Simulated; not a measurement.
**Predicting a coupling of MnS (Browneite) in F-43m, not its usual structure from a short series in U**

One exchange coupling of MnS (Browneite) in F-43m, not its usual structure was computed for several values of U. Fit a simple law to all rows but one, and predict the row left out.

Calculated with an electronic-structure code; PBEsol with U = 4 eV on Mn d; plane-wave spin-polarised DFT, collinear, default PAW files, exchange couplings from one run's states.

## (1) The starting structure

It takes space group F-43m (No. 216, cubic). The conventional cell has a = 5.600 Å, b = 5.600 Å, c = 5.600 Å, α = 90.00°, β = 90.00°, γ = 90.00°. Mn has 4 S at 2.42 Å nearest. S has 4 Mn at 2.42 Å nearest. Farther neighbours and most contacts between anions are not listed.

## (2) The reference run

Input file input.yaml:

```yaml
crystal:
  lattice:
    - [0.0, 2.8, 2.8]
    - [5.6, 0.0, 5.6]
    - [5.6, 2.8, 2.8]
  atoms:
    - { symbol: Mn, position: [0.0, 0.0, 0.0], spin: 4.3 }
    - { symbol: Mn, position: [0.0, 0.5, 0.0], spin: -4.3 }
    - { symbol: S, position: [0.25, 0.0, 0.25] }
    - { symbol: S, position: [0.25, 0.5, 0.25] }
magnetization:
  spin_polarized: true
kpoints:
  mp_grid: { grid: [10, 5, 10] }
  band_path:
    path:
      - [0.0, 0.0, 0.0]
      - [0.5, 0.5, 0.5]
      - [0.5, 0.0, 0.5]
      - [0.0, 0.0, 0.0]
      - [0.0, 0.5, 0.5]
      - [0.5, 1.0, 1.0]
      - [0.5, 0.5, 1.0]
    npoints: 11
hamiltonian:
  xc: pbesol
  hubbard:
    sites: [{ species: Mn, l: d, u_eff: 4.0, starting_ns: occupation_matrices }]
scf:
  occupations: { method: fermi_dirac, width: 0.02 }
  lower_state_search: "off"
output:
  write_bands: true
  eigenstates:
    nscf_kmesh: { grid: [10, 5, 10] }
    top_band: c42
    exchange_couplings: { magnetic: [{ species: Mn }] }
checkpoint:
  read: ground.run
```

On the command line:

```console
$ dft run input.yaml --threads 4 --pin off --max-ram 8192MiB --backend cpu --events-out ev --progress --plain --runs-dir out
```

Numbers of over 12 decimals in the logs are rounded to 6 here.

What it wrote:

```text
[...]
k-point 0 ↑: bands = [... 17 lower, 4.1041, 5.5992, 5.9672, 5.9672, 8.6298, 9.4262, 9.5963, 10.0593, ... 6 higher]
  k-point 1 ↑: bands = [... 17 lower, 4.1753, 5.4030, 5.7615, 5.9462, 9.0049, 9.5887, 9.6846, 10.0539, ... 6 higher]
  k-point 2 ↑: bands = [... 17 lower, 4.3574, 4.8698, 5.6038, 5.8975, 9.5522, 9.7384, 10.0454, 10.1070, ... 6 higher]
  k-point 62 ↓: bands = [... 17 lower, 3.7533, 3.9547, 3.9547, 4.3135, 9.2875, 9.2875, 9.8510, 10.1642, ... 6 higher]
Occupation matrices written to <dir>
[key lines of the parts left out:]
SCF converged after 13 iterations
Magnetization: 0.0000 μB (21.0000 up, 21.0000 down)
Free energy (F): -9507.418971 eV
Fermi energy:    7.319284 eV
```

Run time: 4.4 min. Hardware: 4 threads of Arm Neoverse V1, shared host; peak memory 1.8 GiB; 17 min of CPU time.

The state is antiferromagnetic, the couplings are taken by the formula for constrained moments, and E = −Σ J_ij e_i·e_j over ordered pairs of unit vectors. The series follows the Mn–Mn pairs at 3.96 Å that are the strongest in this run (other pairs at that distance have -5.75 to -5.75 meV and are not followed). The other runs read the same saved state with another U_eff and converge it again.

## (3) The series

| U (eV) | J (meV) | mean-field temperature (K) | largest moment (μB) | cheapest rotation on the mesh | gap |
| --- | --- | --- | --- | --- | --- |
| 0 | -17.17 | 542 | 3.95 | negative | open |
| 2.4 | ? | ? | ? | ? | ? |
| 4 | -5.949 | 184 | 4.27 | negative | open |
| 5.6 | -3.916 | 120 | 4.33 | negative | open |

The cheapest rotation is the lowest energy of a small turn of the moments; a negative one marks a state that is not the lowest by its couplings. Wanted: J at U = 2.4 eV.

## (4) The fit

As a first guess: antiferromagnetic exchange by virtual hops, direct or through an anion, goes as t²/(U + Δ) in its simplest form, with a hopping t and an offset Δ that U does not change. Then 1/|J| is a straight line in U: 1/|J| = a + b U.

| x = U | y = 1/\|J\| | x − x̄ | y − ȳ | fit |
| --- | --- | --- | --- | --- |
| 0 | 0.05824 | -3.20 | -0.102 | 0.05269 |
| 4 | 0.1681 | 0.800 | 0.00753 | 0.1875 |
| 5.6 | 0.2554 | 2.4 | 0.0948 | 0.2415 |

With x̄ = 3.200 and ȳ = 0.1606, least squares gives b = Σ(x − x̄)(y − ȳ)/Σ(x − x̄)² = 0.03371 and a = ȳ − b x̄ = 0.05269. At x = 2.4 the line gives y = 0.1336, so J = -7.49 meV.

## (5) Outcome

```
J predicted by the fit                     : -7.49 meV
J of the withheld run                      : -9.00 meV
mean-field temperature of the withheld run : 280 K
largest moment of the withheld run         : 4.18 μB
its cheapest rotation and gap              : negative, open
```

The fit predicts -7.49 meV, and the withheld run gave -9.00 meV: a miss of 17 %. The line holds the rows used within 11 % of J, so the simple law is only rough over this range. No offset Δ is read from this fit. In 4 of the 4 runs the program gave no Tyablikov temperature (state not lowest). In every row the state is not the lowest by its own couplings, so another order may lie lower. Where the cheapest rotation is negative the state is not the lowest by its own couplings, or nearly so, and the mean-field temperature can be that of another order; the fit is made on J alone.

**Limits.** Temperatures are mean-field values for classical spins, which lie above the model's own transition. Against total energies, these couplings put the other orders at 21 meV («antiferro q=(0,0,1/2) +−», self-consistent 23) and 91 meV («ferro +», self-consistent 100) a magnetic atom above «antiferro q=(0,1/2,1/2) +−» (free energies at a smearing of 0.02 eV; pairs out to 11.2 Å, the last 1 Å of which moves the sums by up to 0.012 meV; q in fractions of the reciprocal vectors of the smallest cell). The cell is a database entry; whether it is the phase that this substance takes at low temperature was not checked, so the results belong to this structure alone. The program's own search for lower states was off in the run that this rests on.

[Logs and program files are shortened in this print: banners, set-up blocks, solver, clock and traceback lines can be left out without a mark of their own.]

[Logs are printed without paths, hosts, clocks, repeated set-up lines and the standing remarks that a program may print on its own settings, such as how far it seeks lower states.]

[Hosts, paths, dates, database ids (printed as entryN), source tags and the programs' standing remarks are cut or masked in the printed files.]

[Where a cell is said to come from a database of computed structures, the database is the Materials Project.]
